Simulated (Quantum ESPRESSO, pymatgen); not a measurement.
# How much do settings move the PBE cell of ZnO (zincite)?

A determination of ZnO (zincite) (The Canadian Mineralogist 23 647 1985; from the Crystallography Open Database) has the symmetry P6_3mc by its coordinates and, in the standard setting, a = 3.2494 Å, c = 5.2038 Å, at 293 K. Of 2 other database entries left by a screen for date, conditions and known doubts (one for each paper, copies merged, outliers from papers on other subjects dropped), 1 agrees within 0.3 % on the edges; their volumes differ by -0.8 to 0.0 %. An edge of 3.24945 Å at 298 K is reported in arxiv:0808.0492. The database also has entries of this formula in Fm-3m and F-43m, which weren't examined. The runs start from another database entry of the same phase, one of these (a = 3.2493 Å, c = 5.2057 Å). The calculations give a static lattice, without the thermal and zero-point expansion that the measured cell holds, so a cell somewhat smaller than measured can be the better one. Before PBE is judged against this, how far do numerical settings move its result?

Main program and level: Quantum ESPRESSO 7.5; plane-wave DFT, scalar-relativistic, without spin-orbit coupling; levels PBE, program as each step says.

### Step 1. The starting structure

Symmetry: P6_3mc, No. 186, hexagonal system. Conventional cell: a = 3.249 Å, b = 3.249 Å, c = 5.206 Å, α = 90.00°, β = 90.00°, γ = 120.00°. Zn has 4 O at 1.97 to 1.98 Å nearest. O has 4 Zn at 1.97 to 1.98 Å nearest. Farther neighbours and most contacts between anions are not listed.

As a file:

```cif
data_structure
_symmetry_space_group_name_H-M 'P6_3mc'
_symmetry_Int_Tables_number 186
_cell_length_a 3.2493
_cell_length_b 3.2493
_cell_length_c 5.2057
_cell_angle_alpha 90.000
_cell_angle_beta 90.000
_cell_angle_gamma 120.000
_cell_volume 47.60
loop_
_atom_site_label
_atom_site_type_symbol
_atom_site_symmetry_multiplicity
_atom_site_Wyckoff_symbol
_atom_site_fract_x
_atom_site_fract_y
_atom_site_fract_z
_atom_site_occupancy
Zn1 Zn 2 b 0.33333 0.66667 0.50000 1
O1 O 2 b 0.66667 0.33333 0.37901 1
```

### Step 2. PBE, the base run (Quantum ESPRESSO, GBRV 1.5 ultrasoft)

PBE is the base level; it sets the cell against which the other runs are read. The cutoff is 544 eV.

The input, pw.in:

```
&control
  calculation = 'vc-relax'
  pseudo_dir = './'
  outdir = './tmp'
  disk_io = 'none'
  tstress = .true.
  tprnfor = .true.
  forc_conv_thr = 3.89e-04
  etot_conv_thr = 1.0e-4
  nstep = 60
/
&system
  ibrav = 0
  nat = 4
  ntyp = 2
  ecutwfc = 40
  ecutrho = 240
  occupations = 'smearing'
  smearing = 'fd'
  degauss = 0.00367
/
&electrons
  conv_thr = 2.0e-08
  mixing_beta = 0.4
  electron_maxstep = 120
/
&ions
/
&cell
  press_conv_thr = 0.15
/
ATOMIC_SPECIES
  Zn 65.380 zn_pbe_v1.uspp.F.UPF
  O 15.999 o_pbe_v1.2.uspp.F.UPF
CELL_PARAMETERS angstrom
  3.24930800 0.00000000 0.00000000
  -1.62465400 2.81398327 0.00000000
  0.00000000 0.00000000 5.20570900
ATOMIC_POSITIONS crystal
  Zn 0.33333333 0.66666667 0.50000000
  Zn 0.66666667 0.33333333 0.00000000
  O 0.66666667 0.33333333 0.37901000
  O 0.33333333 0.66666667 0.87901000
K_POINTS automatic
  9 9 5 0 0 0
```

Command:

```bash
> OMP_NUM_THREADS=1 mpirun -n 4 pw.x -nk 4 -in pw.in > pw.x.log
```

What it wrote:

```text
Program PWSCF v.7.5 starts

     This program is part of the open-source Quantum ESPRESSO suite
     for quantum simulation of materials; please cite
         "P. Giannozzi et al., J. Phys.:Condens. Matter 21 395502 (2009);
         "P. Giannozzi et al., J. Phys.:Condens. Matter 29 465901 (2017);
         "P. Giannozzi et al., J. Chem. Phys. 152 154105 (2020);
          URL
     in publications or presentations arising from this work. More details at

     Parallel version (MPI & OpenMP), running on       4 processor cores
     Number of MPI processes:                 4
     Threads/MPI process:                     1

     MPI processes distributed on     1 nodes
     28106 MiB available memory on the printing compute node when the environment starts

     Current dimensions of program PWSCF are:
     Max number of different atomic species (ntypx) = 10
     Max number of k-points (npk) =  40000
     Max angular momentum in pseudopotentials (lmaxx) =  4
     Message from routine setup:
     using ibrav=0 with symmetry is DISCOURAGED, use correct ibrav instead

     K-points division:     npool     =       4
     Subspace diagonalization in iterative solution of the eigenvalue problem:
     a serial algorithm will be used

     G-vector sticks info
     --------------------
     sticks:   dense  smooth     PW     G-vecs:    dense   smooth      PW
     Sum         625     421    121                20185    10995    1871

     Using Slab Decomposition

     bravais-lattice index     =            0
     lattice parameter (alat)  =       6.1403  a.u.
     unit-cell volume          =     321.2099 (a.u.)^3
     number of atoms/cell      =            4
     number of atomic types    =            2
     number of electrons       =        52.00
     number of Kohn-Sham states=           31
     kinetic-energy cutoff     =      40.0000  Ry
     charge density cutoff     =     240.0000  Ry
     scf convergence threshold =      2.0E-08
     mixing beta               =       0.4000
     number of iterations used =            8  plain     mixing
     energy convergence thresh.=      1.0E-04
     force convergence thresh. =      3.9E-04
     press convergence thresh. =      1.5E-01
     Exchange-correlation= SLA  PW   PBE  PBE
                           (   1   4   3   4   0   0   0)
     nstep                     =           60

     celldm(1)=   6.140302  celldm(2)=   0.000000  celldm(3)=   0.000000
     celldm(4)=   0.000000  celldm(5)=   0.000000  celldm(6)=   0.000000

     crystal axes: (cart. coord. in units of alat)
               a(1) = (   1.000000   0.000000   0.000000 )
               a(2) = (  -0.500000   0.866025   0.000000 )
               a(3) = (   0.000000   0.000000   1.602098 )

     reciprocal axes: (cart. coord. in units 2 pi/alat)
               b(1) = (  1.000000  0.577350 -0.000000 )
               b(2) = (  0.000000  1.154701  0.000000 )
               b(3) = (  0.000000 -0.000000  0.624182 )

     PseudoPot. # 1 for Zn read from file:
     ./zn_pbe_v1.uspp.F.UPF
     Pseudo is Ultrasoft, Zval = 20.0
     Generated by new atomic code, or converted to UPF format
     Using radial grid of  943 points,  6 beta functions with:
                l(1) =   0
                l(2) =   0
                l(3) =   1
                l(4) =   1
                l(5) =   2
                l(6) =   2
     Q(r) pseudized with  8 coefficients,  rinner =    1.100   1.100   1.100
                                                       1.100   1.100

     PseudoPot. # 2 for O  read from file:
     ./o_pbe_v1.2.uspp.F.UPF
     Pseudo is Ultrasoft + core correction, Zval =  6.0
     Generated by new atomic code, or converted to UPF format
     Using radial grid of  737 points,  5 beta functions with:
                l(1) =   0
                l(2) =   0
                l(3) =   1
                l(4) =   1
[...]
Q(r) pseudized with  8 coefficients,  rinner =    0.900   0.900   0.900
                                                       0.900   0.900

     atomic species   valence    mass     pseudopotential
     Zn               20.00    65.38000     Zn( 1.00)
     O                 6.00    15.99900     O ( 1.00)

     12 Sym. Ops. (no inversion) found ( 6 have fractional translation)

   Cartesian axes

     site n.     atom                  positions (alat units)
         1        Zn     tau(   1) = (  -0.0000000   0.5773503   0.8010489  )
         2        Zn     tau(   2) = (   0.5000000   0.2886751   0.0000000  )
         3        O      tau(   3) = (   0.5000000   0.2886751   0.6072111  )
         4        O      tau(   4) = (  -0.0000000   0.5773503   1.4082599  )

     number of k points=    36  Fermi-Dirac smearing, width (Ry)=  0.0037
     [... k-point list left out ...]

     Dense  grid:    20185 G-vectors     FFT dimensions: (  32,  32,  50)

     Smooth grid:    10995 G-vectors     FFT dimensions: (  25,  25,  40)

     Estimated max dynamical RAM per process >      40.81 MB

     Estimated total dynamical RAM >     148.46 MB

     Check: negative core charge=   -0.000003

     Initial potential from superposition of free atoms

     starting charge      51.9997, renormalised to      52.0000
     Starting wfcs are   34 randomized atomic wfcs

[...]
number of iterations used =            8  plain     mixing
     press convergence thresh. =      1.5E-01
     Exchange-correlation= SLA  PW   PBE  PBE
                           (   1   4   3   4   0   0   0)

     celldm(1)=   6.140302  celldm(2)=   0.000000  celldm(3)=   0.000000
     celldm(4)=   0.000000  celldm(5)=   0.000000  celldm(6)=   0.000000

     crystal axes: (cart. coord. in units of alat)
               a(1) = (   1.010583   0.000000   0.000000 )
               a(2) = (  -0.505292   0.875191   0.000000 )
               a(3) = (   0.000000   0.000000   1.630037 )

     reciprocal axes: (cart. coord. in units 2 pi/alat)
               b(1) = (  0.989528  0.571304 -0.000000 )
               b(2) = ( -0.000000  1.142608 -0.000000 )
               b(3) = ( -0.000000 -0.000000  0.613483 )

     PseudoPot. # 1 for Zn read from file:
     ./zn_pbe_v1.uspp.F.UPF
     Pseudo is Ultrasoft, Zval = 20.0
     Generated by new atomic code, or converted to UPF format
     Using radial grid of  943 points,  6 beta functions with:
[...]
Q(r) pseudized with  8 coefficients,  rinner =    1.100   1.100   1.100
                                                       1.100   1.100

     PseudoPot. # 2 for O  read from file:
     ./o_pbe_v1.2.uspp.F.UPF
     Pseudo is Ultrasoft + core correction, Zval =  6.0
     Generated by new atomic code, or converted to UPF format
     Using radial grid of  737 points,  5 beta functions with:
                l(1) =   0
                l(2) =   0
                l(3) =   1
                l(4) =   1
                l(5) =   2
     Q(r) pseudized with  8 coefficients,  rinner =    0.900   0.900   0.900
                                                       0.900   0.900

     atomic species   valence    mass     pseudopotential
     Zn               20.00    65.38000     Zn( 1.00)
     O                 6.00    15.99900     O ( 1.00)

     12 Sym. Ops. (no inversion) found ( 6 have fractional translation)

   Cartesian axes

     site n.     atom                  positions (alat units)
         1        Zn     tau(   1) = (  -0.0000000   0.5834605   0.8148135  )
         2        Zn     tau(   2) = (   0.5052916   0.2917303  -0.0002049  )
         3        O      tau(   3) = (   0.5052916   0.2917303   0.6180052  )
         4        O      tau(   4) = (  -0.0000000   0.5834605   1.4330236  )

     number of k points=    36  Fermi-Dirac smearing, width (Ry)=  0.0037
     [... k-point list left out ...]

     Dense  grid:    20941 G-vectors     FFT dimensions: (  32,  32,  50)

     Smooth grid:    11441 G-vectors     FFT dimensions: (  25,  25,  48)

     Estimated max dynamical RAM per process >      42.34 MB

     Estimated total dynamical RAM >     154.04 MB

     Check: negative core charge=   -0.000003

     Initial potential from superposition of free atoms

     starting charge      51.9997, renormalised to      52.0000
     Starting wfcs are   34 randomized atomic wfcs

[...]
per-process dynamical memory:    43.7 Mb

     Self-consistent Calculation

[...]
total energy              =    -987.83065035 Ry
[...]
iteration #  8     ecut=    40.00 Ry     beta= 0.40
     Davidson diagonalization with overlap
     ethr =  6.99E-09,  avg # of iterations =  2.0

     total cpu time spent up to now is       48.1 secs

     total energy              =    -987.83065138 Ry
     estimated scf accuracy    <       0.00000057 Ry

     iteration #  9     ecut=    40.00 Ry     beta= 0.40
     Davidson diagonalization with overlap
     ethr =  1.09E-09,  avg # of iterations =  2.0

     total cpu time spent up to now is       48.7 secs

     total energy              =    -987.83065148 Ry
     estimated scf accuracy    <       0.00000002 Ry

     iteration # 10     ecut=    40.00 Ry     beta= 0.40
     Davidson diagonalization with overlap
     ethr =  4.17E-11,  avg # of iterations =  1.8

     total cpu time spent up to now is       49.3 secs

     total energy              =    -987.83065149 Ry
     estimated scf accuracy    <          5.8E-09 Ry

     iteration # 11     ecut=    40.00 Ry     beta= 0.40
     Davidson diagonalization with overlap
     ethr =  1.12E-11,  avg # of iterations =  2.0

     total cpu time spent up to now is       49.9 secs

     total energy              =    -987.83065149 Ry
     estimated scf accuracy    <          2.7E-10 Ry

     iteration # 12     ecut=    40.00 Ry     beta= 0.40
     Davidson diagonalization with overlap
     ethr =  5.26E-13,  avg # of iterations =  2.0

     total cpu time spent up to now is       50.6 secs

     End of self-consistent calculation
     [... eigenvalues left out ...]
     the Fermi energy is     8.6136 ev

!    total energy              =    -987.83065149 Ry
     estimated scf accuracy    <          3.2E-11 Ry
     smearing contrib. (-TS)   =      -0.00000039 Ry
     internal energy E=F+TS    =    -987.83065110 Ry

     The total energy is F=E-TS. E is the sum of the following terms:
     one-electron contribution =    -816.90869551 Ry
     hartree contribution      =     429.25843915 Ry
     xc contribution           =     -99.17217534 Ry
     ewald contribution        =    -501.00821941 Ry

     convergence has been achieved in  12 iterations

     Forces acting on atoms (cartesian axes, Ry/au):

     atom    1 type  1   force =     0.00000000    0.00000000    0.00000139
     atom    2 type  1   force =    -0.00000000   -0.00000000    0.00000139
     atom    3 type  2   force =     0.00000000    0.00000000   -0.00000139
     atom    4 type  2   force =     0.00000000    0.00000000   -0.00000139

     Total force =     0.000003     Total SCF correction =     0.000000

     Computing stress (Cartesian axis) and pressure

          total   stress  (Ry/bohr**3)                   (kbar)     P=        1.80
   0.00001096  -0.00000000  -0.00000000            1.61       -0.00       -0.00
  -0.00000000   0.00001096  -0.00000000           -0.00        1.61       -0.00
  -0.00000000  -0.00000000   0.00001486           -0.00       -0.00        2.19

     Message from routine punch:
     Nothing written, as per user request (disk_io='none')

     [... timings left out ...]
=------------------------------------------------------------------------------=
   JOB DONE.
=------------------------------------------------------------------------------=
```

It took 52 s on 4 MPI ranks of Arm Neoverse V1, shared host; peak memory 0.32 GiB.

Step by step:

```
step  energy less that of the first step (eV)  largest force (eV/Å)  volume (Å³)
   1                                   0.0000                0.0728        47.60
   2                                  -0.0304                0.0265        48.95
   3                                  -0.0330                0.0023        49.44
   4                                  -0.0330                0.0046        49.49
   5                                  -0.0330                0.0060        49.48
   6                                  -0.0330                0.0064        49.47
   7                                  -0.0330                0.0056        49.46
   8                                  -0.0330                0.0038        49.46
   9                                  -0.0330                0.0014        49.45
  10                                  -0.0330                0.0003        49.46
  11                                  -0.0346                0.0000        49.46
```

```
conventional cell, symmetrised  before  after  change
                         a (Å)   3.249  3.284  +1.1 %
                         b (Å)   3.249  3.284  +1.1 %
                         c (Å)   5.206  5.296  +1.7 %
              volume (Å³/atom)   11.90  12.36  +3.9 %
```

Final coordinates:

```
Zn O
1.0
     3.28370    0.00000    0.00000
    -1.64185    2.84376    0.00000
     0.00000    0.00000    5.29649
Zn O
2 2
Direct
  0.33333 0.66667 0.49987
  0.66667 0.33333 0.99987
  0.66667 0.33333 0.37914
  0.33333 0.66667 0.87914
```

Quantum ESPRESSO ends a cell relaxation with one calculation on a basis chosen anew, whose energy isn't comparable with those of the walk. The program keeps the symmetry of the start, so no distortion to lower symmetry was tested.

Conventional cell: a = 3.2837 Å (+1.06 %), c = 5.2965 Å (+1.78 %); volume 12.365 Å³ an atom.

PBE: volume error +3.9 %.

### Step 3. PBE, cutoff 735 eV

This run takes the base input with another plane-wave cutoff, for wavefunctions and density alike. Stress converges more slowly with the basis than energy does, so cells feel a low cutoff first.

Edit pw.in of step 2 so:

```diff
@@ -15,4 +15,4 @@
   ntyp = 2
-  ecutwfc = 40
-  ecutrho = 240
+  ecutwfc = 54
+  ecutrho = 324
   occupations = 'smearing'
```

What it wrote:

```text
[banner, memory and clock lines left out]
Program PWSCF v.7.5 starts

          URL

     Message from routine setup:
     using ibrav=0 with symmetry is DISCOURAGED, use correct ibrav instead

     G-vector sticks info

     bravais-lattice index     =            0
     lattice parameter (alat)  =       6.1403  a.u.
     unit-cell volume          =     321.2099 (a.u.)^3
     number of atoms/cell      =            4
[...]
Total force =     0.000038     Total SCF correction =     0.000000

     Computing stress (Cartesian axis) and pressure

          total   stress  (Ry/bohr**3)                   (kbar)     P=        1.08
[...]
-0.00000000   0.00000703  -0.00000000           -0.00        1.03       -0.00
  -0.00000000  -0.00000000   0.00000801           -0.00       -0.00        1.18

     Message from routine punch:
     Nothing written, as per user request (disk_io='none')

     [... timings left out ...]
[key lines of the parts left out:]
!    total energy              =    -987.83569637 Ry
the Fermi energy is     8.6461 ev
convergence has been achieved in  12 iterations
```

The job ended after 86 s (4 MPI ranks; peak memory 0.39 GiB).

Conventional cell: a = 3.2811 Å (+0.98 %), c = 5.2941 Å (+1.73 %); volume 12.340 Å³ an atom.

PBE, cutoff 735 eV: volume error +3.7 %, against +3.9 % for PBE; the edges move by 0.08 % at most.

### Step 4. PBE, k-mesh 7×7×4

This run takes the base input with another k-mesh, to see whether the cell has converged in Brillouin-zone sampling.

Edit pw.in of step 3 so:

```diff
@@ -15,4 +15,4 @@
   ntyp = 2
-  ecutwfc = 54
-  ecutrho = 324
+  ecutwfc = 40
+  ecutrho = 240
   occupations = 'smearing'
@@ -44,2 +44,2 @@
 K_POINTS automatic
-  9 9 5 0 0 0
+  7 7 4 0 0 0
```

What it wrote:

```text
[banner, memory and clock lines left out]
Program PWSCF v.7.5 starts

          URL

     Message from routine setup:
     using ibrav=0 with symmetry is DISCOURAGED, use correct ibrav instead

     G-vector sticks info

     bravais-lattice index     =            0
     lattice parameter (alat)  =       6.1403  a.u.
     unit-cell volume          =     321.2099 (a.u.)^3
     number of atoms/cell      =            4
[...]
SCF correction compared to forces is large: reduce conv_thr to get better values

     Computing stress (Cartesian axis) and pressure

          total   stress  (Ry/bohr**3)                   (kbar)     P=        1.80
[...]
-0.00000000   0.00001101   0.00000000           -0.00        1.62        0.00
  -0.00000000  -0.00000000   0.00001475           -0.00       -0.00        2.17

     Message from routine punch:
     Nothing written, as per user request (disk_io='none')

     [... timings left out ...]
[key lines of the parts left out:]
!    total energy              =    -987.83058591 Ry
the Fermi energy is     8.6032 ev
convergence has been achieved in  12 iterations
```

The job ended after 37 s (4 MPI ranks; peak memory 0.31 GiB; 2.5 min of CPU time).

Conventional cell: a = 3.2837 Å (+1.06 %), c = 5.2962 Å (+1.78 %); volume 12.364 Å³ an atom.

PBE, k-mesh 7×7×4: volume error +3.9 %, against +3.9 % for PBE; the edges move by 0.01 % at most.

(Part 1 of 2 ends here.)

[Logs are printed without paths, hosts, clocks, repeated set-up lines and the standing remarks that a program may print on its own settings, such as how far it seeks lower states.]

[Hosts, paths, dates, database ids (printed as entryN), source tags and the programs' standing remarks are cut or masked in the printed files.]

[Quantum ESPRESSO's closing line is left out.]
